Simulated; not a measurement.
# Ga_i (6-fold void) (0) in a 72-atom cell of GaN (P6_3mc), part 2 of 2

Wanted: the geometry of Ga_i (6-fold void) at charge 0 in GaN (P6_3mc), and the states that it brings. We take a cell of 72 host atoms with 1 Ga put in.

Plane-wave PAW DFT, r2SCAN and HSE06; relaxation and single points of a defect supercell.

So far. Step 3 (Single point): Under r2SCAN at the first k-point of a 2×2×2 shifted mesh, the highest filled state is spin up, spread over 11 of 73 atoms, and the lowest empty one, 0.69 eV above it, is spin down, spread over 18 of 73 atoms.

## 4. Relaxing the atoms, HSE06

Level of this step: plane-wave PAW DFT, HSE06; relaxation of all atoms of a supercell.

A change of functional changes the forces, most of all where a carrier localises, so the structure is relaxed again under HSE06.

The sampling is now one point at (¼, ¼, ¼).

q0_M1.hrelax/input.yaml

```yaml
crystal:
  checkpoint: "../q0_M1.relax.run"
  host: checkpoint
basis:
  ecutwfc: 420
  xc_grid: 2
hamiltonian:
  xc: hse06
kpoints:
  mp_grid: { grid: [1, 1, 1], shift: [0.25, 0.25, 0.25] }
magnetization:
  spin_polarized: true
  initial_magnetization: 1
  spin_locking: { lock_magnetization: hard }
scf:
  occupations: { method: fixed }
  max_iter: 60
output:
  forces: true
  charged_corrections:
    epsilon: [5.84, 5.84, 6.02]
    static_epsilon: [10.1, 10.1, 11.18]
    defect_position: [0.72109, 0.775513, 0.34375]
relax:
  f_tol: 0.03
  max_steps: 40
  escape_saddle: false
checkpoint:
  write: "../q0_M1.hrelax.run"
  compress: false
  write_wavefunctions: true
  write_every: 100000
```

On the command line:

```sh
$ dft run input.yaml --threads 32 --pin off --max-ram 84787MiB --backend cuda --events-out ev --progress --plain --runs-dir out --max-vram 78GiB
```

Numbers of over 12 decimals in the logs are rounded to 6 here.

Log:

```text
[...]
Warning: kpoints.mp_grid.shift: disabling space-group detection — at a shift other than 0 and half a step a hybrid functional's run that is held to the crystal's symmetry can end above its lowest state, and by default nothing tells of it, so the full k-mesh [...]
[...]
exact exchange: scf.exx.singularity resolves to wigner_seitz, which cuts the screened interaction at the faces of the exchange supercell's Wigner-Seitz cell, so that each pair interacts once, at the shortest of its separations (the periodic images that this [...]
[...]
davidson cushion auto → on  (no smearing: the cushion is to keep the highest requested band from converging to the state above it; pin scf.eigensolver.cushion to override)
[...]
Crystal: 73 atoms, lattice volume = 818.710 Å³
Basis set: ecut = 420 eV, 15995 PW (Γ), exchange–correlation on 128×128×144 points (8 copies of the dense FFT grid, shifted against one another)
[...]
Free energy (F): -153838.805687 eV
[...]
Internal energy: -153838.805687 eV  (E = F + TS)
E sigma→0 (E₀):  -153838.805687 eV
Fermi energy:    12.358077 (↑ 12.358077, ↓ 10.863847) eV
[...]
--- Forces (eV/Å), atoms counted from 1 ---
  atom   1  Ga     0.00223746     0.00259508    -0.00158780
  atom   2  Ga    -0.00053925    -0.00135890    -0.00462207
  [... 4 atoms left out ...]
  [... 67 more lines of this table ...]
  max |Σ_I F_I| component: 5.51e-3 eV/Å
--- Band table (eV) ---
[...]
guard bands above this table: 37 of the run's 404 bands. The solve was not asked for them (output.publish_guard_bands: true or output.eigenvalues: true publishes all)
--- Relaxed structure (3 steps of the walk, 3 accepted, 0 SCFs on fresh bases) ---
  F+E_penalty+E_count = -153838.80568668 eV   max|allowed force component| = 2.572e-2 eV/Å
  atoms:
    - { symbol: Ga, position: [0.224282, 0.112872, 0.247354] }
    - { symbol: Ga, position: [0.112662, 0.224591, 0.497477] }
    [... 4 atoms left out ...]
  [... 67 more lines of this table ...]
[key lines of the parts left out:]
Magnetization: 1.0000 μB (331.0000 up, 330.0000 down)
```

It took 32 s on 1 × NVIDIA GB200 with 32 threads of Arm Neoverse V2, shared host; peak memory 2.8 GiB.

Relaxation path:

```tsv
step	energy less that of the first step (eV)	largest force component (eV/Å)
1	0.0000	0.1641
2	-0.0032	0.0500
3	-0.0039	0.0257
```

The atoms that moved most (Å):

```tsv
atom	dx	dy	dz	length
Ga33	0.000	0.002	-0.012	0.012
N43	0.001	-0.009	-0.003	0.009
N67	-0.001	-0.008	-0.003	0.009
Ga41	-0.003	0.005	-0.005	0.008
Ga34	-0.002	-0.004	0.007	0.008
Ga73	-0.002	-0.006	0.002	0.007
Ga58	0.001	-0.003	0.006	0.007
Ga65	0.003	0.004	-0.005	0.007
```

The largest force component ends at 0.0257 eV/Å, within the tolerance of 0.03 eV/Å. The energy fell by 0.00 eV.

Neighbours of Ga73 at the end:

```tsv
atom	distance (Å)
N35	1.882
Ga33	2.199
N43	2.415
Ga34	2.449
N67	2.450
Ga58	2.453
Ga65	2.583
Ga41	2.594
```

## 5. Single point on the relaxed structure

This run also reports how far each state near the gap is spread, and the spin density at the nuclei.

q0_M1.hyb/input.yaml

```yaml
crystal:
  checkpoint: "../q0_M1.hrelax.run"
  host: checkpoint
basis:
  ecutwfc: 420
  xc_grid: 2
hamiltonian:
  xc: hse06
kpoints:
  mp_grid: { grid: [1, 1, 1], shift: [0.25, 0.25, 0.25] }
magnetization:
  spin_polarized: true
  initial_magnetization: 1
  spin_locking: { lock_magnetization: hard }
scf:
  occupations: { method: fixed }
  max_iter: 60
output:
  forces: true
  charged_corrections:
    epsilon: [5.84, 5.84, 6.02]
    static_epsilon: [10.1, 10.1, 11.18]
    defect_position: [0.72109, 0.775513, 0.34375]
  eigenvalues: true
  eigenstates: { localisation: true }
  efg: {}
checkpoint:
  read: "../q0_M1.hrelax.run"
  write: "../q0_M1.hyb.run"
  compress: false
  write_wavefunctions: false
  write_every: 100000
```

Log:

```text
[...]
GPU FFT provider: cuFFT
GPU libraries: cuBLAS 13.8.1, cuFFT 12.4.0, cuSOLVER 12.3.2
[...]
Crystal: 73 atoms, lattice volume = 818.710 Å³
Basis set: ecut = 420 eV, 15995 PW (Γ), exchange–correlation on 128×128×144 points (8 copies of the dense FFT grid, shifted against one another)
Bands: 404, of which v1, the nominal top of the filled ones, is band 331 counted from 1 (330 counted from 0)
Symmetry: 1 space group operations
k-points: 1
[...]
GPU buffer pool allocated for 294912 grid points (all kernels)
GPU transforms: local potential and band sums: pruned to the plane-wave sphere, on 64×64×72
[...]
Exchange kernel: α = 0.2500, screened, ω = 0.2079 Å⁻¹, Wigner–Seitz truncation, v(0) = 874.3708 eV·Å³, q-mesh 1×1×1, nearest image of the exchange supercell L = 9.55 Å, pair-density grid 45×45×50, without the augmentation charges, whose exchange is taken in [...]
Frozen-core exchange: fock
[...]
SCF 2 converged in 4 iterations: F = -153838.805687 eV  dr2 = 6.22e-11
[...]
Magnetization: 1.0000 μB (331.0000 up, 330.0000 down)
Absolute magnetization: 1.1594 μB (∫|ρ↑−ρ↓|, with the PAW one-centre terms)
[...]
Per-site moments (μB) at R_I (Å): [(-5.681517203335143e-5, 0.797574), (2.941551692493182e-5, 0.801623), (-0.000121721, 0.801367), [... 6 left out ...]
Free energy (F): -153838.805687 eV
[...]
Internal energy: -153838.805687 eV  (E = F + TS)
E sigma→0 (E₀):  -153838.805687 eV
Fermi energy:    12.358067 (↑ 12.358067, ↓ 10.863843) eV
[...]
--- Forces (eV/Å), atoms counted from 1 ---
  atom   1  Ga     0.00274627     0.00340627    -0.00167066
  atom   2  Ga    -0.00067035    -0.00169207    -0.00479904
  [... 4 atoms left out ...]
  [... 67 more lines of this table ...]
  max |Σ_I F_I| component: 5.45e-5 eV/Å
[...]
--- Band table (eV) ---
[...]
```

Elapsed: 17 s, on 1 × NVIDIA GB200 with 32 threads; peak memory 3.1 GiB; 3.1 min of CPU time.

Under HSE06 at one point at (¼, ¼, ¼), the highest filled state is spin up, spread over 11 of 73 atoms, and the lowest empty one, 1.15 eV above it, is spin down, spread over 17 of 73 atoms.

The largest moments in the atoms' spheres: N67 0.06, N28 0.05, N43 0.04, Ga73 0.04, N35 0.03, Ga33 0.03 μB.

Isotropic hyperfine couplings from the contact spin densities (Fermi contact term with core polarisation, no dipolar part), the largest:

```tsv
atom	isotope	distance from the centre (Å)	contact spin density (e/Å³)	A (MHz)
Ga33	69Ga	3.25	4.86	774.4
Ga73	69Ga	1.61	3.55	565.4
Ga18	69Ga	3.75	1.92	306.7
Ga42	69Ga	3.72	1.41	225.5
N67	14N	1.94	1.50	71.8
```

## 6. Summary of results

```json
{
 "charge": "0",
 "total moment": "1.00 μB, locked in the input",
 "energy gained in the first finished relaxation of this state as set up": "11.72 eV, from the start as set up",
 "largest displacement from the places given at the start (HSE06)": "1.63 Å, counted against the far atoms",
 "neighbours of Ga73 (HSE06)": "N 1.88, Ga 2.20, N 2.41, Ga 2.45, N 2.45, Ga 2.45 Å",
 "highest filled state at the first k-point (r2SCAN, 2×2×2 shifted mesh)": "spin up, spread over 11 of 73 atoms",
 "lowest empty state at the first k-point (r2SCAN, 2×2×2 shifted mesh)": "0.69 eV above it, spin down, spread over 18 of 73 atoms",
 "largest moment in an atom's sphere (r2SCAN, 2×2×2 shifted mesh)": "0.06 μB on N67, 1.9 Å from the centre",
 "highest filled state at the first k-point (HSE06, one point at (¼, ¼, ¼))": "spin up, spread over 11 of 73 atoms",
 "lowest empty state at the first k-point (HSE06, one point at (¼, ¼, ¼))": "1.15 eV above it, spin down, spread over 17 of 73 atoms",
 "largest moment in an atom's sphere (HSE06, one point at (¼, ¼, ¼))": "0.06 μB on N67, 1.9 Å from the centre",
 "largest contact hyperfine coupling (HSE06, one point at (¼, ¼, ¼))": "774 MHz (69Ga, Ga33)"
}
```

In words: At charge 0 the cell relaxes by 11.72 eV from its start (a figure that depends in part on that start) in its first finished relaxation; after the last one (HSE06) atoms stand up to 1.63 Å from the places given at the start; at the first k-point (r2SCAN, 2×2×2 shifted mesh) the highest filled state is spread over 11 of 73 atoms and the lowest empty one lies 0.69 eV above it. The energy fell by 11.720 eV from the randomly displaced start; against the sites as typed, Ga73 ends farthest off, by 1.61 Å, once the mean shift is taken out. Ga73 ends 1.61 Å from where it was put, so the defect's name tells the start alone. Under r2SCAN at a 2×2×2 shifted mesh, the place-levels run that reads this state adds a band-filling term of -0.27 eV, which it does where it finds carriers beyond a band edge of the host. Under r2SCAN the spin or a carrier reads as spread out; as far as it is, those hyperfine couplings shrink as the cell grows and aren't those of a centre alone. Under HSE06, from the first step to the last the energy fell by 0.004 eV, and the largest move was 0.012 Å (Ga33). Keep in mind (HSE06 results): one k-point off the zone centre stands for the whole zone.

[Logs are printed without paths, hosts, clocks, repeated set-up lines and the standing remarks that a program may print on its own settings, such as how far it seeks lower states.]

[Hosts, paths, dates, database ids (printed as entryN), source tags and the programs' standing remarks are cut or masked in the printed files.]

[A defect's name tells the site on which it was built; relaxed atoms can leave that site.]

[For some hosts the program warned that the k-mesh of the response run may be too coarse for force constants and the static dielectric constant; such warnings are not shown here.]
